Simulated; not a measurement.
# Computing U for Eu and Ni in EuNi2As2, part 2 of 2

Wanted: U for Eu and Ni in EuNi2As2 without fitting to experiment.

functionals named at each step; plane waves, collinear spin, no spin–orbit coupling.

So far. Step 4 (PBE, one cell): U on Eu is 5.93 eV. All images of the site are shifted together here, so the value is not converged.

## (5) PBE, q-mesh 2×2×2

Level of this step: PBE with U on Eu f by linear response and U on Ni d by linear response.

A mesh of wavevectors stands for a supercell in which the shifted site is farther from its images.

Input file input.yaml:

```yaml
crystal:
  lattice:
    - [-2.04371919, 2.04371919, 5.063389507]
    - [2.04371919, -2.04371919, 5.063389507]
    - [2.04371919, 2.04371919, -5.063389507]
  atoms:
    - { symbol: Eu, position: [0.0, 0.0, 0.0], spin: 7.6 }
    - { symbol: Ni, position: [0.75, 0.25, 0.5] }
    - { symbol: Ni, position: [0.25, 0.75, 0.5] }
    - { symbol: As, position: [0.63540339, 0.63540339, 0.0] }
    - { symbol: As, position: [0.36459661, 0.36459661, 0.0] }
magnetization:
  spin_polarized: true
kpoints:
  mp_grid: { grid: [10, 10, 10] }
hamiltonian:
  xc: pbe
  hubbard:
    sites:
      - { species: Eu, l: f, u_eff: linear-response }
      - { species: Ni, l: d, u_eff: linear-response }
    lr: { qmesh: [2, 2, 2] }
scf:
  occupations: { method: fermi_dirac, width: 0.1 }
output:
  eigenvalues: true
```

Launch:

```bash
dft run input.yaml --threads 2 --pin off --max-ram 5120MiB --backend cpu --events-out ev --progress --plain --runs-dir out
```

Numbers of over 12 decimals in the logs are rounded to 6 here.

The log of the run:

```text
basis.fft_grid_basis auto: the FFT boxes are laid along the combinations [[1, 0, 1], [0, 1, 1], [0, 0, 1]] of the cell's own vectors, 4.087, 4.087 and 5.830 Å long. The dense box has 30×30×40 points. Along the cell's own vectors, as sized, it would have 40×40×40, 1.78 times as many. Of the 16 symmetry operations that the crystal satisfies within crystal.symmetry.tolerance (time reversal apart; of a slab, those that k [...]
Eu: projections on atomic orbitals take those of the free atom [Kr 4d10] 4f7 5s2 5p6 5d0 6s2, of charge +0.00 (hamiltonian.pseudopotentials.projection_atoms); the dataset's partial waves leave at most 1.0e-3 of an orbital's norm unspanned inside its sphere
Ni: projections on atomic orbitals take those of the free atom [Ne] 3s2 3p6 3d8 4s2, of charge +0.00 (hamiltonian.pseudopotentials.projection_atoms); the dataset's partial waves leave at most 1.6e-6 of an orbital's norm unspanned inside its sphere
As: projections on atomic orbitals take those of the free atom [Ar] 3d10 4s2 4p3, of charge +0.00 (hamiltonian.pseudopotentials.projection_atoms); the dataset's partial waves leave at most 1.7e-6 of an orbital's norm unspanned inside its sphere
Engine: dft, aarch64-unknown-linux-gnu
Pseudopotentials: kind: paw
Pseudopotential: Eu, paw, valence charge 17, recommended cutoff 420 eV (normal), Eu.paw
Pseudopotential: Ni, paw, valence charge 18, recommended cutoff 420 eV (normal), Ni.paw
Pseudopotential: As, paw, valence charge 15, recommended cutoff 420 eV (normal), As.paw
Functional definition: PBE
  parameter kappa = 0.804
  parameter beta = 0.066725
  exchange = pbe_x(kappa = kappa, mu = beta*pi^2/3)
  correlation = pbe_c(beta = beta)
[...]
SCF iter  22: F=—  HF=-30161.947515 eV  |F-HF|=—  |Δ(HF+E_count)|=   1.04e-9  Δρ=6.92e-7 (↑6.92e-7 ↓2.19e-7)  dr2=4.75e-10  dr2_m=1.01e-10  M=6.773 μB ∫|m|=6.903 μB  β_m=0.84  ethr=3.13e-11  ⟨swp⟩=2.1  Hψ=19913  notcnv=0  defer=1
SCF iter  23: F=—  HF=-30161.947515 eV  |F-HF|=—  |Δ(HF+E_count)|=  1.86e-10  Δρ=4.98e-7 (↑4.98e-7 ↓2.67e-7)  dr2=3.81e-10  dr2_m=3.74e-11  M=6.773 μB ∫|m|=6.903 μB  β_m=0.65  ethr=2.52e-12 (applied; sched 1.00e-12)  ⟨swp⟩=3.9  Hψ=23037  notcnv=0
SCF iter  24: F=—  HF=-30161.947515 eV  |F-HF|=—  |Δ(HF+E_count)|=  7.28e-12  Δρ=1.36e-7 (↑1.36e-7 ↓1.10e-7)  dr2=3.37e-11  dr2_m=2.04e-12  M=6.773 μB ∫|m|=6.903 μB  β_m=0.64  ethr=1.99e-12 (applied; sched 1.00e-12)  ⟨swp⟩=2.0  Hψ=19901  notcnv=0
SCF iter  25: F=—  HF=-30161.947515 eV  |F-HF|=—  |Δ(HF+E_count)|=  3.64e-12  Δρ=1.31e-7 (↑1.31e-7 ↓6.00e-8)  dr2=2.06e-11  dr2_m=3.03e-12  M=6.773 μB ∫|m|=6.903 μB  β_m=0.80  ethr=1.99e-12 (applied; sched 1.00e-12)  ⟨swp⟩=2.0  Hψ=19902  notcnv=0
SCF iter  26: F=-30161.947515 eV  HF=-30161.947515 eV  |F-HF|=0.00e0  |Δ(HF+E_count)|=  1.09e-11  Δρ=4.27e-8 (↑4.27e-8 ↓3.66e-8)  dr2=3.12e-12  dr2_m=1.27e-13  M=6.773 μB ∫|m|=6.903 μB  ethr=1.99e-12 (applied; sched 1.00e-12)  ⟨swp⟩=2.0  Hψ=19901  notcnv=0
SCF 1 converged in 26 iterations: F = -30161.947515 eV  dr2 = 3.12e-12
[...]
LR-U reference ψ shed before the perturbed-orbit SCFs — 0.28 GiB of wavefunction and exchange-operator storage released
NSCF: frozen V_eff on 102 k-points
NSCF: frozen V_eff on 564 k-points
DFPT response loops at q = (0, -0.5, 0) (fractional): preconditioner auto → Kerker (q_TF=auto, 2.720 Å⁻¹) (partly filled bands, converged f_vac=0.000); β = 1.00, the filter's whole step (`scf.mixing.beta` (0.30) is not read by the response loops under this deck's `scf.mixing.preconditioner`; to damp them name `kerker` or `kerker_dos`, under which they read `scf.mixing.beta`, and type it under 1.00, their step now; both keys bind the ground state too); Broyden in place of MSR1
```

Run time: 22 min. Hardware: 2 threads of Arm Neoverse V1, shared host; peak memory 3.5 GiB.

The run was stopped unfinished when the time set aside for it ran out, so what it printed is not taken as a result.

## (6) PBE, shifted q-mesh 2×2×2

A mesh of wavevectors stands for a supercell in which the shifted site is farther from its images; shifted off q = 0, it leaves out the wavevector at which all images move together.

Edit input.yaml of step 5 so:

```diff
@@ -14,3 +14,3 @@
 kpoints:
-  mp_grid: { grid: [10, 10, 10] }
+  mp_grid: { grid: [12, 12, 12] }
 hamiltonian:
@@ -21,3 +21,3 @@
       - { species: Ni, l: d, u_eff: linear-response }
-    lr: { qmesh: [2, 2, 2] }
+    lr: { qmesh: [2, 2, 2], qmesh_shift: [0.5, 0.5, 0.5] }
 scf:
```

The log of the run:

```text
basis.fft_grid_basis auto: the FFT boxes are laid along the combinations [[1, 0, 1], [0, 1, 1], [0, 0, 1]] of the cell's own vectors, 4.087, 4.087 and 5.830 Å long. The dense box has 30×30×40 points. Along the cell's own vectors, as sized, it would have 40×40×40, 1.78 times as many. Of the 16 symmetry operations that the crystal satisfies within crystal.symmetry.tolerance (time reversal apart; of a slab, those that k [...]
Eu: projections on atomic orbitals take those of the free atom [Kr 4d10] 4f7 5s2 5p6 5d0 6s2, of charge +0.00 (hamiltonian.pseudopotentials.projection_atoms); the dataset's partial waves leave at most 1.0e-3 of an orbital's norm unspanned inside its sphere
Ni: projections on atomic orbitals take those of the free atom [Ne] 3s2 3p6 3d8 4s2, of charge +0.00 (hamiltonian.pseudopotentials.projection_atoms); the dataset's partial waves leave at most 1.6e-6 of an orbital's norm unspanned inside its sphere
As: projections on atomic orbitals take those of the free atom [Ar] 3d10 4s2 4p3, of charge +0.00 (hamiltonian.pseudopotentials.projection_atoms); the dataset's partial waves leave at most 1.7e-6 of an orbital's norm unspanned inside its sphere
Engine: dft, aarch64-unknown-linux-gnu
Pseudopotentials: kind: paw
Pseudopotential: Eu, paw, valence charge 17, recommended cutoff 420 eV (normal), Eu.paw
Pseudopotential: Ni, paw, valence charge 18, recommended cutoff 420 eV (normal), Ni.paw
Pseudopotential: As, paw, valence charge 15, recommended cutoff 420 eV (normal), As.paw
Functional definition: PBE
  parameter kappa = 0.804
  parameter beta = 0.066725
  exchange = pbe_x(kappa = kappa, mu = beta*pi^2/3)
  correlation = pbe_c(beta = beta)
[...]
SCF iter  20: F=—  HF=-30161.946976 eV  |F-HF|=—  |Δ(HF+E_count)|=   2.63e-9  Δρ=1.28e-5 (↑1.28e-5 ↓9.89e-7)  dr2=1.58e-7  dr2_m=3.16e-8  M=6.769 μB ∫|m|=6.905 μB  β_m=0.61  ethr=3.38e-10  ⟨swp⟩=2.4  Hψ=31987  notcnv=0
SCF iter  21: F=—  HF=-30161.946976 eV  |F-HF|=—  |Δ(HF+E_count)|=   8.51e-9  Δρ=1.52e-6 (↑1.52e-6 ↓1.25e-6)  dr2=5.62e-9  dr2_m=7.19e-11  M=6.769 μB ∫|m|=6.905 μB  β_m=0.62  ethr=1.90e-10  ⟨swp⟩=2.0  Hψ=31807  notcnv=0
SCF iter  22: F=—  HF=-30161.946976 eV  |F-HF|=—  |Δ(HF+E_count)|=  9.17e-10  Δρ=1.53e-6 (↑1.53e-6 ↓8.38e-7)  dr2=3.60e-9  dr2_m=2.86e-10  M=6.769 μB ∫|m|=6.905 μB  β_m=0.60  ethr=6.77e-12  ⟨swp⟩=4.1  Hψ=43076  notcnv=0
SCF iter  23: F=—  HF=-30161.946976 eV  |F-HF|=—  |Δ(HF+E_count)|=  1.16e-10  Δρ=4.96e-7 (↑4.96e-7 ↓3.75e-7)  dr2=4.87e-10  dr2_m=1.74e-11  M=6.769 μB ∫|m|=6.905 μB  β_m=0.80  ethr=4.33e-12  ⟨swp⟩=2.0  Hψ=31809  notcnv=0
SCF iter  24: F=—  HF=-30161.946976 eV  |F-HF|=—  |Δ(HF+E_count)|=    0.00e0  Δρ=1.78e-7 (↑1.78e-7 ↓1.53e-7)  dr2=6.81e-11  dr2_m=1.26e-12  M=6.769 μB ∫|m|=6.905 μB  β_m=0.59  ethr=1.99e-12 (applied; sched 1.00e-12)  ⟨swp⟩=2.0  Hψ=31808  notcnv=0
SCF iter  25: F=-30161.946976 eV  HF=-30161.946976 eV  |F-HF|=7.28e-12  |Δ(HF+E_count)|=  7.28e-12  Δρ=5.91e-8 (↑5.91e-8 ↓1.47e-8)  dr2=3.25e-12  dr2_m=6.45e-13  M=6.769 μB ∫|m|=6.905 μB  ethr=1.99e-12 (applied; sched 1.00e-12)  ⟨swp⟩=2.0  Hψ=31807  notcnv=0
SCF 1 converged in 25 iterations: F = -30161.946976 eV  dr2 = 3.25e-12
[...]
LR-U reference ψ shed before the perturbed-orbit SCFs — 0.44 GiB of wavefunction and exchange-operator storage released
NSCF: frozen V_eff on 163 k-points
NSCF: frozen V_eff on 1020 k-points
[...]
DFPT response loops at q = (0.25, -0.25, 0.25) (fractional): preconditioner auto → Kerker (q_TF=auto, 2.720 Å⁻¹) (partly filled bands, converged f_vac=0.000); β = 1.00, the filter's whole step (`scf.mixing.beta` (0.30) is not read by the response loops under this deck's `scf.mixing.preconditioner`; to damp them name `kerker` or `kerker_dos`, under which they read `scf.mixing.beta`, and type it under 1.00, their step now; both keys bind the ground state too); Broyden in place of MSR1
```

The job ended after 15 min (2 threads; peak memory 4.6 GiB).

The run was stopped unfinished when the time set aside for it ran out, so what it printed is not taken as a result.

## (7) Comparison

3 further runs (PBE, one cell, self-consistent, PBE, q-mesh 2×2×2, ortho-atomic projectors and PBE, q-mesh 2×2×2, all-electron-atomic projectors) did not converge, ran out of time or were refused, and are not shown.

| run | k-mesh | state of the response | U(Eu) (eV) | U(Ni) (eV) | largest moment at that U (μB) | CPU time |
| --- | --- | --- | --- | --- | --- | --- |
| PBE | 14×14×14 | - | 0 | 0 | 6.66 | 4.8 min |
| PBE, one cell | 10×10×10 | chosen order | 5.93 | 8.87 | 6.87 | 10 min |

## (8) Summary of results

- U(Eu): 5.93 eV

**Reading.** Linear response puts U for Eu in EuNi2As2 at 5.9 eV (PBE, one cell); no second recipe is at hand, so this account does not test its convergence. On one cell a shifted site acts on its own images, and only a mesh of wavevectors or a supercell can show how far that value is converged. The magnetic states on which the responses were measured: chosen order; 1 start finished among the 2 run to choose the order.

[Logs and program files are shortened in this print: banners, set-up blocks, solver, clock and traceback lines can be left out without a mark of their own.]

[Logs are printed without paths, hosts, clocks, repeated set-up lines and the standing remarks that a program may print on its own settings, such as how far it seeks lower states.]

[Hosts, paths, dates, database ids (printed as entryN), source tags and the programs' standing remarks are cut or masked in the printed files.]

[Where a cell is said to come from a database of computed structures, the database is the Materials Project.]
